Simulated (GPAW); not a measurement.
# ZnS (F-43m): the S K absorption edge

How does the S K edge of ZnS (F-43m) move when the bonds are compressed or stretched?

Calculated with GPAW 26.7.0; X-ray absorption from dipole matrix elements to empty bands, plane-wave PAW LDA.

The database entry behind the starting cell differs from later determinations by our own check (about 0.1 % short), so it need not match the best structure at ambient conditions.

## (1) Starting point

It takes space group F-43m (No. 216, cubic). The conventional cell has a = 5.404 Å, b = 5.404 Å, c = 5.404 Å, α = 90.00°, β = 90.00°, γ = 90.00°. Nearest to Zn lie 4 S at 2.34 Å. Nearest to S lie 4 Zn at 2.34 Å. Farther neighbours and most contacts between anions are not listed.

Structure file:

```xyz
2
Lattice="0.0000 2.7020 2.7020 2.7020 0.0000 2.7020 2.7020 2.7020 0.0000" Properties=species:S:1:pos:R:3 pbc="T T T"
Zn    4.0530    4.0530    4.0530
S     0.0000    0.0000    0.0000
```

## (2) The field without a hole

A plain self-consistent run shows whether there is a gap, which decides the set-up of the core-hole run.

Contents of scf.py:

```python
import numpy as np
from ase import Atoms
from ase.parallel import parprint, paropen
from gpaw import GPAW, PW, FermiDirac, Mixer, MixerDif, setup_paths
from gpaw.test import gen
setup_paths.insert(0, '.')
gen('S', name='nch1s', xcname='LDA', corehole=(1, 0, 0), write_xml=True)
from gpaw.mpi import world
world.barrier()

atoms = Atoms('ZnS',
    cell=[[0, 2.702, 2.702],
     [2.702, 0, 2.702],
     [2.702, 2.702, 0]],
    scaled_positions=[[0.75, 0.75, 0.75],
     [0, 0, 0]],
    pbc=True)
atoms.calc = calc = GPAW(legacy_gpaw=True, mode=PW(430, force_complex_dtype=True), xc='LDA', setups={1: 'nch1s'},
    kpts={'size': (8, 8, 8), 'gamma': True}, occupations=FermiDirac(0.05),
    charge=0, mixer=Mixer(0.1, 5, 50), maxiter=150,
    convergence={'density': 0.0001, 'eigenstates': 1e-6}, txt='scf.txt')
energy = atoms.get_potential_energy() + calc.get_reference_energy()
ef = calc.get_fermi_level()
out = dict(energy=energy, fermi=ef, forces=atoms.get_forces().tolist())
parprint(f'all-electron energy {energy:.4f} eV, Fermi level {ef:.4f} eV')
ev = np.array([[calc.get_eigenvalues(k, s) for k in range(len(calc.get_ibz_k_points()))] for s in range(calc.get_number_of_spins())])
out['homo'], out['lumo'], out['counts'] = ev[ev < ef].max(), ev[ev > ef].min(), sorted(set((ev < ef).sum((0, 2)).tolist()))
out['filled'] = (ev[:, 0] < ef).sum(1).tolist()
import json
with paropen('out.json', 'w') as f:
    json.dump(out, f)
```

Launch:

```bash
$ OMP_NUM_THREADS=1 mpirun -n 4 gpaw python scf.py
```

Numbers of over 12 decimals in the logs are rounded to 6 here.

The program printed:

```text
Input parameters:
  convergence: {density: 0.0001,
                eigenstates: 1e-06}
  kpts: {gamma: True,
         size: (8, 8, 8)}
  maxiter: 150
  mixer: {backend: pulay,
          beta: 0.1,
          method: separate,
          nmaxold: 5,
          weight: 50}
  mode: {ecut: 430.0,
         force_complex_dtype: True,
         name: pw}
  occupations: {fixmagmom: False,
                name: fermi-dirac,
                width: 0.05}
  setups: {1: nch1s}

Initialize ...

[... PAW data sets ...]

Reference energy: -59612.485647  # eV

Spin-paired calculation

[... convergence settings ...]
Symmetries present (total): 24
  [... symmetry matrices ...]

512 k-points: 8 x 8 x 8 Monkhorst-Pack grid + [1/16,1/16,1/16]
29 k-points in the irreducible part of the Brillouin zone
       k-points in crystal coordinates                weights
   0:     0.00000000    0.00000000    0.00000000          1/512
   1:     0.12500000    0.12500000    0.00000000          6/512
   2:     0.12500000    0.12500000    0.12500000          8/512
   3:     0.25000000    0.12500000    0.12500000         12/512
   4:     0.25000000    0.25000000    0.00000000          6/512
   5:     0.25000000    0.25000000    0.12500000         24/512
   6:     0.25000000    0.25000000    0.25000000          8/512
   7:     0.37500000    0.25000000   -0.37500000         24/512
   8:     0.37500000    0.25000000    0.12500000         24/512
   9:     0.37500000    0.25000000    0.25000000         24/512
          ...
  28:     0.50000000    0.50000000    0.50000000          4/512

Wave functions: Plane wave expansion
  Cutoff energy: 430.000 eV
  Number of coefficients (min, max): 786, 821
  Pulay-stress correction: 0.000000 eV/Ang^3 (de/decut=0.000000)
  Using FFTW library
  Wavefunction extrapolation:
    Improved wavefunction reuse through dual PAW basis

Occupation numbers: Fermi-Dirac:
  width: 0.0500  # eV

Eigensolver
   Davidson(niter=2)

Densities:
  Coarse grid: 20*20*20 grid
  Fine grid: 40*40*40 grid
  Total Charge: 0.000000

Density mixing:
  Method: separate
  Backend: pulay
  Linear mixing parameter: 0.1
  old densities: 5
  Width of damping distribution: 1.1
  Damping of long wavelength oscillations: 50

[... Hamiltonian set-up ...]
Number of atoms: 2
Number of atomic orbitals: 13
Number of bands in calculation: 13
Number of valence electrons: 18
Bands to converge: occupied

... initialized

Initializing position-dependent things.

Density initialized from atomic densities
Creating initial wave functions:
  13 bands from LCAO basis set

                    Zn

       S

Atomic positions and initial magnetic moments

Positions:
   0 Zn     4.053000    4.053000    4.053000    ( 0.0000,  0.0000,  0.0000)
   1 S      0.000000    0.000000    0.000000    ( 0.0000,  0.0000,  0.0000)

Unit cell:
           periodic     x           y           z      points  spacing
  1. axis:    yes    0.000000    2.702000    2.702000    20     0.1560
  2. axis:    yes    2.702000    0.000000    2.702000    20     0.1560
  3. axis:    yes    2.702000    2.702000    0.000000    20     0.1560

  Lengths:   3.821205   3.821205   3.821205
  Angles:   60.000000  60.000000  60.000000

Effective grid spacing dv^(1/3) = 0.1702

iter:   1    -8.486324
iter:   2    -8.442913   -0.41  -1.20
iter:   3    -8.256387   -1.28  -1.28
iter:   4    -8.264505   -2.08  -1.58
iter:   5    -8.326918   -1.42  -1.65
iter:   6    -8.266364   -2.49  -2.03
iter:   7    -8.246571   -2.34  -2.38
iter:   8    -8.245797   -3.24  -2.87
iter:   9    -8.245712c  -4.05  -3.08
iter:  10    -8.245429c  -4.09  -3.24
iter:  11    -8.245414c  -4.82  -3.70
iter:  12    -8.245414c  -5.62  -3.92
iter:  13    -8.245412c  -5.45  -4.19c
iter:  14    -8.245411c  -6.84c -4.61c

Converged after 14 iterations.

Dipole moment: (2.654156, 2.654156, 2.654156) |e|*Ang

Energy contributions relative to reference atoms: (reference = -59612.485647)

Kinetic:         +7.784856
Potential:       -6.559110
External:        +0.000000
XC:              -9.466898
Entropy (-ST):   -0.000000
Local:           -0.004260
SIC:             +0.000000
--------------------------
Free energy:     -8.245411
Extrapolated:    -8.245411

Showing only first 2 kpts
 Kpt  Band  Eigenvalues  Occupancy
  0     7      3.47283    2.00000
  0     8      3.47283    2.00000
  0     9      5.33317    0.00000
  0    10      9.69115    0.00000

  1     7      3.05532    2.00000
  1     8      3.05532    2.00000
  1     9      6.56852    0.00000
  1    10      8.96023    0.00000

Fermi level: 4.42899

Gap: 1.860 eV
Transition (v -> c):
  (s=0, k=0, n=8, [0.00, 0.00, 0.00]) -> (s=0, k=0, n=9, [0.00, 0.00, 0.00])
No difference between direct/indirect transitions

Forces in eV/Ang:
  0 Zn   -0.00000   -0.00000    0.00000
  1 S    -0.00000   -0.00000    0.00000
Scalar-relativistic atomic LDA calculation for S (Sulfur, Z=16)
Core hole in 1s state (1s occupation: 2.0)
450 radial gridpoints.
|------------------------------------------------|
|------------------------------------------------|
[... the atom generator's iteration count ...]

Energy contributions:
-------------------------
Kinetic:     +398.923399
XC:           -24.210329
Potential:   -772.509196
-------------------------
Total:       -397.796126

state      eigenvalue         ekin         rmax
-----------------------------------------------
1s^2.0 :   -88.078630   121.519046        0.063
2s^2.0 :    -7.745453    18.438857        0.389
2p^6.0 :    -5.751715    17.606302        0.325
3s^2.0 :    -0.634959     2.788351        1.406
3p^4.0 :    -0.261139     1.948270        1.598
-----------------------------------------------
(units: Bohr and Hartree)

Generating PAW setup
Kinetic energy of the core from tauc = 386.637961
Cutoffs:
rc(s)=1.840
rc(p)=1.850
rc(d)=1.700
rc(vbar)=1.720
rc(comp)=1.430
rc(nct)=1.850

Kinetic energy of the core states: 385.553617
Charge: 0.0
Core electrons: 10.0
Valence electrons: 6.0
Pseudo-core charge: 0.059824
Shape function alpha=4.890
Pseudo-electron charge 6.430847
state    eigenvalue         norm
--------------------------------
3s(2) :    -0.634959     1.191395
*s    :     0.365041
3p(4) :    -0.261139     0.997058
*p    :     0.738861
*d    :     0.000000
--------------------------------

Diagonalizing with gridspacing h=0.050

state   all-electron     PAW
-------------------------------
3s:      -0.634959    -0.635587
3p:      -0.261139    -0.261554
*d:                    0.043150
*f:                    0.074695
-------------------------------
all-electron energy -59620.7311 eV, Fermi level 4.4290 eV
```

Elapsed: 3.3 s, on 4 MPI ranks of Arm Neoverse V2, shared host; peak memory 0.16 GiB.

The mesh shows a gap of 1.86 eV, so the hole is first treated in a charged cell, without the excited electron.

## (3) Reference energy of the supercell

The photon energy needs a difference of total energies, so the cell and mesh of the coming hole run are first run without a hole.

scf.py: that of step 2 with these lines changed.

```diff
@@ -10,11 +10,17 @@
 
-atoms = Atoms('ZnS',
-    cell=[[0, 2.702, 2.702],
-     [2.702, 0, 2.702],
-     [2.702, 2.702, 0]],
-    scaled_positions=[[0.75, 0.75, 0.75],
-     [0, 0, 0]],
+atoms = Atoms('Zn4S4',
+    cell=[[0, -5.404, 0],
+     [-5.404, 0, 0],
+     [0, 0, -5.404]],
+    scaled_positions=[[0.25, 0.25, 0.25],
+     [0.75, 0.25, 0.75],
+     [0.25, 0.75, 0.75],
+     [0.75, 0.75, 0.25],
+     [0, 0, 0],
+     [0.5, 0, 0.5],
+     [0, 0.5, 0.5],
+     [0.5, 0.5, 0]],
     pbc=True)
-atoms.calc = calc = GPAW(legacy_gpaw=True, mode=PW(430, force_complex_dtype=True), xc='LDA', setups={1: 'nch1s'},
-    kpts={'size': (8, 8, 8), 'gamma': True}, occupations=FermiDirac(0.05),
+atoms.calc = calc = GPAW(legacy_gpaw=True, mode=PW(430, force_complex_dtype=True), xc='LDA', setups={4: 'nch1s'},
+    kpts={'size': (3, 3, 3), 'gamma': True}, occupations=FermiDirac(0.02),
     charge=0, mixer=Mixer(0.1, 5, 50), maxiter=150,
```

The program printed:

```text
Input parameters:
  convergence: {density: 0.0001,
                eigenstates: 1e-06}
  kpts: {gamma: True,
         size: (3, 3, 3)}
  maxiter: 150
  mixer: {backend: pulay,
          beta: 0.1,
          method: separate,
          nmaxold: 5,
          weight: 50}
  mode: {ecut: 430.0,
         force_complex_dtype: True,
         name: pw}
  occupations: {fixmagmom: False,
                name: fermi-dirac,
[...]
3s(2) :    -0.634959     1.191395
*s    :     0.365041
3p(4) :    -0.261139     0.997058
*p    :     0.738861
*d    :     0.000000
--------------------------------

Diagonalizing with gridspacing h=0.050

state   all-electron     PAW
-------------------------------
3s:      -0.634959    -0.635587
3p:      -0.261139    -0.261554
*d:                    0.043150
*f:                    0.074695
-------------------------------
all-electron energy -238482.9075 eV, Fermi level 4.0873 eV
[key lines of the parts left out:]
Converged after 16 iterations.
Dipole moment: (-0.000000, -0.000000, 0.000000) |e|*Ang
Free energy:    -32.964875
Fermi level: 4.08728
```

The job ended after 6.1 s (4 MPI ranks; peak memory 0.21 GiB).

Reference energy: -238482.908 eV with the cores included.

[end of part 1 of 3]

[Banner, clock and machine lines of the logs are left out without a mark of their own.]

[Logs are printed without paths, hosts, clocks, repeated set-up lines and the standing remarks that a program may print on its own settings, such as how far it seeks lower states.]

[Hosts, paths, dates, database ids (printed as entryN), source tags and the programs' standing remarks are cut or masked in the printed files.]

[Lists of maxima count a maximum above −3 eV only where it reaches 4 % of the highest in the window and stands out from its surroundings by 2 % of it (1.5 % where it reaches 55 %); shoulders and weaker maxima are passed over, and of the rest the first, up to two pre-edge ones and the few strongest are named.]
